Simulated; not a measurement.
# The complex V_B-Se_P in BP (F-43m) at charge −2, part 2 of 2

One charge state (−2) of a complex in BP (F-43m), run in a cell of 54 host atoms with 1 site emptied and Se put on another atom's site.

Plane-wave PAW DFT, r2SCAN; relaxation and single points of a defect supercell at fixed charge in a uniform background.

So far: The structure; Geometry, r2SCAN.

### 3. Single point

Level of this step: plane-wave PAW DFT, r2SCAN; single point of a charged defect supercell on the structure relaxed with r2SCAN; PAW set soft_1.

This run also reports how far each state near the gap is spread.

qm2.point/input.yaml reads:

```yaml
crystal:
  checkpoint: "../qm2.relax.run"
  host: checkpoint
total_charge: -2
basis:
  ecutwfc: 500
  xc_grid: 2
hamiltonian:
  xc: r2scan
  pseudopotentials: { kind: paw, paw: { folder: soft_1 } }
kpoints:
  mp_grid: { grid: [2, 2, 2], shift: [0.5, 0.5, 0.5] }
scf:
  occupations: { method: fermi_dirac, width: 0.01 }
  max_iter: 80
output:
  forces: true
  eigenvalues: true
  charged_corrections:
    epsilon: 9.31
    static_epsilon: 9.42
    defect_position: [0.625, 0.291667, 0.625]
  eigenstates: { localisation: true }
  populations: true
checkpoint:
  read: "../qm2.relax.run"
  write: "../qm2.point.run"
  compress: false
  write_wavefunctions: false
  write_every: 100000
```

On the command line:

```console
> dft run input.yaml --threads 4 --pin off --max-ram 7536MiB --backend cpu --events-out ev --progress --plain --runs-dir out
```

Numbers of over 12 decimals in the logs are rounded to 6 here.

Log:

```text
[...]
crystal.checkpoint: the structure is that of <dir>, a `relax` run, at its step 5: its result, under r2scan at a charge of -2 e; 53 atoms read, 0 with a starting moment; crystal.structure_sha256 for this input is
[...]
Crystal: 53 atoms, lattice volume = 630.129 Å³
Basis set: ecut = 500 eV, 16049 PW (Γ), exchange–correlation on 144×144×144 points (8 copies of the dense FFT grid, shifted against one another)
Bands: 166, of which v1, the nominal top of the filled ones, is band 113 counted from 1 (112 counted from 0)
Symmetry: 1 space group operations
[...]
k-points: 4 of 8 (time reversal used)
[...]
SCF iter   2: F=-29288.985508 eV  HF=-29288.985508 eV  |F-HF|=3.14e-9  |Δ(HF+E_count)|=   7.09e-9  Δρ=1.19e-6  dr2=6.23e-9  dr2_τ=9.30e-11  ethr=6.54e-12  ⟨swp⟩=3.0  Hψ=1576  notcnv=0
SCF 1 converged in 2 iterations: F = -29288.985508 eV  dr2 = 6.23e-9
[...]
SCF converged after 2 iterations
Free energy (F): -29288.985508 eV
[...]
Internal energy: -29288.985508 eV  (E = F + TS)
E sigma→0 (E₀):  -29288.985508 eV
Fermi energy:    10.564578 eV
[...]
--- Forces (eV/Å), atoms counted from 1 ---
  atom   1  B     -0.00207095    -0.00213224    -0.00231789
  atom   2  P      0.00454073     0.00351529     0.00519205
  [... 2 atoms left out ...]
  atom   5  B     -0.00171402    -0.00102407    -0.00087418
  [... 16 atoms left out ...]
  atom  22  Se    -0.00836869    -0.00950967    -0.00796193
  [... 1 atom left out ...]
  atom  24  P     -0.00367393    -0.00201877     0.00464082
  atom  25  B      0.00188182    -0.00370009    -0.00401962
  [... 2 atoms left out ...]
  atom  28  P     -0.00016669     0.01241225    -0.00107996
  atom  29  B      0.00765106    -0.00239882    -0.00263683
  [... 7 atoms left out ...]
  atom  37  B     -0.00247693     0.00132146    -0.00083146
  [... 2 atoms left out ...]
  atom  40  P      0.00967115     0.00125054    -0.00298504
  atom  41  B     -0.00283165     0.00488123    -0.00236837
  [... 3 atoms left out ...]
  atom  45  B     -0.00102681    -0.00186607     0.00874213
  [... 8 atoms left out ...]
  max |Σ_I F_I| component: 2.61e-3 eV/Å
--- Charged-cell corrections in eV (Makov–Payne, q = -2.000 e, ε = 9.310 of the electrons, 9.420 with the ions) ---
[...]
E_corr1          = +1.042146  (monopole, q²α_M/2εL)
  F Makov-Payne    = n/a  (the rows are of the electrons' constant alone; dft place-levels tells what screens the charge)
[...]
--- Band table (eV) ---
[...]
[... further k-points left out ...]
--- Löwdin populations: 53 sites ---
  site symbol       q [e]
     0      B      3.6503
     1      P      4.3152
  [... 2 atoms left out ...]
     4      B      3.6574
  [... 16 atoms left out ...]
    21     Se     15.5125
  [... 1 atom left out ...]
    23      P      4.7464
    24      B      3.6574
  [... 2 atoms left out ...]
    27      P      4.7464
    28      B      3.6130
  [... 7 atoms left out ...]
    36      B      3.6574
  [... 2 atoms left out ...]
    39      P      4.7465
    40      B      3.6130
  [... 3 atoms left out ...]
    44      B      3.6129
  [... 8 atoms left out ...]
  spilling = 0.008220 (of n_electrons = 226.000000)
```

Run time: 26 s. Hardware: 4 threads of Arm Neoverse V1, shared host; peak memory 2.7 GiB.

From eigenstates.tsv, first k-point; energies on the run's zero. The participation number counts the atoms that a state is spread over, of 53; bands count from 0.

```tsv
spin	band	energy (eV)	occupation	participation	largest share on	share
both	107	7.873	2.00	43.4	Se22	0.04
both	108	8.566	2.00	45.6	P24	0.04
both	109	8.567	2.00	45.6	P40	0.04
both	110	8.722	2.00	15.2	Se22	0.18
both	111	10.206	2.00	9.4	P24	0.28
both	112	10.206	2.00	9.4	P28	0.21
both	113	10.976	0.00	49.6	P14	0.03
both	114	11.040	0.00	51.0	P24	0.03
both	115	11.041	0.00	51.0	P40	0.03
both	116	11.281	0.00	45.5	P36	0.03
both	117	11.281	0.00	45.5	P26	0.03
```

Under r2SCAN at the first k-point of a 2×2×2 shifted mesh, the highest filled state is spread over 9 of 53 atoms, and the lowest empty one, 0.77 eV above it, is spread over 50 of 53 atoms.

Löwdin populations of the atoms near the centre, and their excess over far atoms of the same element, which can also hold differences between inequivalent host sites (the log counts sites from 0):

```tsv
atom	distance from the centre (Å)	electrons	excess
Se22	0.80	15.512	-
P24	2.42	4.746	0.422
P40	2.42	4.746	0.422
P28	2.43	4.746	0.422
B41	2.51	3.613	-0.041
B29	2.51	3.613	-0.041
B45	2.52	3.613	-0.041
B37	3.35	3.657	0.003
```

From the caveats of place-levels on the r2SCAN run of this state at a 2×2×2 shifted mesh, each cut to its opening words:

- charge −2: it parts from the run at its places by a charge that spreads by about 1.6 Å along one vector (1.4 Å or more is wide), by its potential at epsilon 9.31, taken [...]
- charge −2: a band-filling correction moves a carrier to the host's band edge, which changes its energy by -0.144 eV
- charge −2: its alignment with the host at atomic sites is doubtful: the mean over the far sites moves by +0.0588 eV from their farther parts to their nearer, more than [...]
- charge −2: the far atoms show a dipole or second moment of the defect's charge, for which the correction takes or leaves out 0.415 eV: further moments aren't read, and [...]
- charge −2: its displacements don't fall off away from the defect: farther atoms stand 0.012 Å off the host's places

### 4. What came out

```json
{
  "charge": "−2",
  "total moment": "none, the run has no spin polarisation",
  "energy gained in the first finished relaxation of this state as set up": "1.95 eV, from the randomly displaced start",
  "largest displacement from the ideal sites": "0.19 Å",
  "atoms nearest to the centre": "Se 0.80, P 2.42, P 2.42, P 2.43, B 2.51, B 2.51, B 2.52 Å",
  "highest filled state at the first k-point": "spread over 9 of 53 atoms",
  "lowest empty state at the first k-point": "0.77 eV above it, spread over 50 of 53 atoms"
}
```

**Reading.** At charge −2 the cell relaxes by 1.95 eV from its start (a figure that depends in part on that start) in its first finished relaxation; after the last one (r2SCAN) atoms stand up to 0.19 Å from the ideal sites; at the first k-point the highest filled state is spread over 9 of 53 atoms and the lowest empty one lies 0.77 eV above it. place-levels (r2SCAN) holds charge −2 at 0 μB (lowest) and 2 μB (0.67 eV over the lowest), and puts (−1/−2) at 1.50 eV (with band filling) (no change of the lowest state) and (−2/−3) at 1.47 eV (with band filling) (no change of the lowest state) above the valence top, with a gap of 1.41 eV. The energy fell by 1.954 eV from the randomly displaced start; against the sites as typed, Se22 ends farthest off, by 0.19 Å, once the mean shift is taken out. Against a neutral run at the same places, place-levels reads the difference in charge as wide (1.56 Å where it is widest against the cell, wide from 1.36 Å); the carrier so read can be that of either run. Under r2SCAN at a 2×2×2 shifted mesh, the place-levels run that reads this state adds a band-filling term of -0.14 eV, which it does where it finds carriers beyond a band edge of the host. Limits: r2SCAN makes the gap too small and tends to spread out bound carriers.

[Logs are printed without paths, hosts, clocks, repeated set-up lines and the standing remarks that a program may print on its own settings, such as how far it seeks lower states.]

[Hosts, paths, dates, database ids (printed as entryN), source tags and the programs' standing remarks are cut or masked in the printed files.]

[A defect's name tells the site on which it was built; relaxed atoms can leave that site.]

[For some hosts the program warned that the k-mesh of the response run may be too coarse for force constants and the static dielectric constant; such warnings are not shown here.]
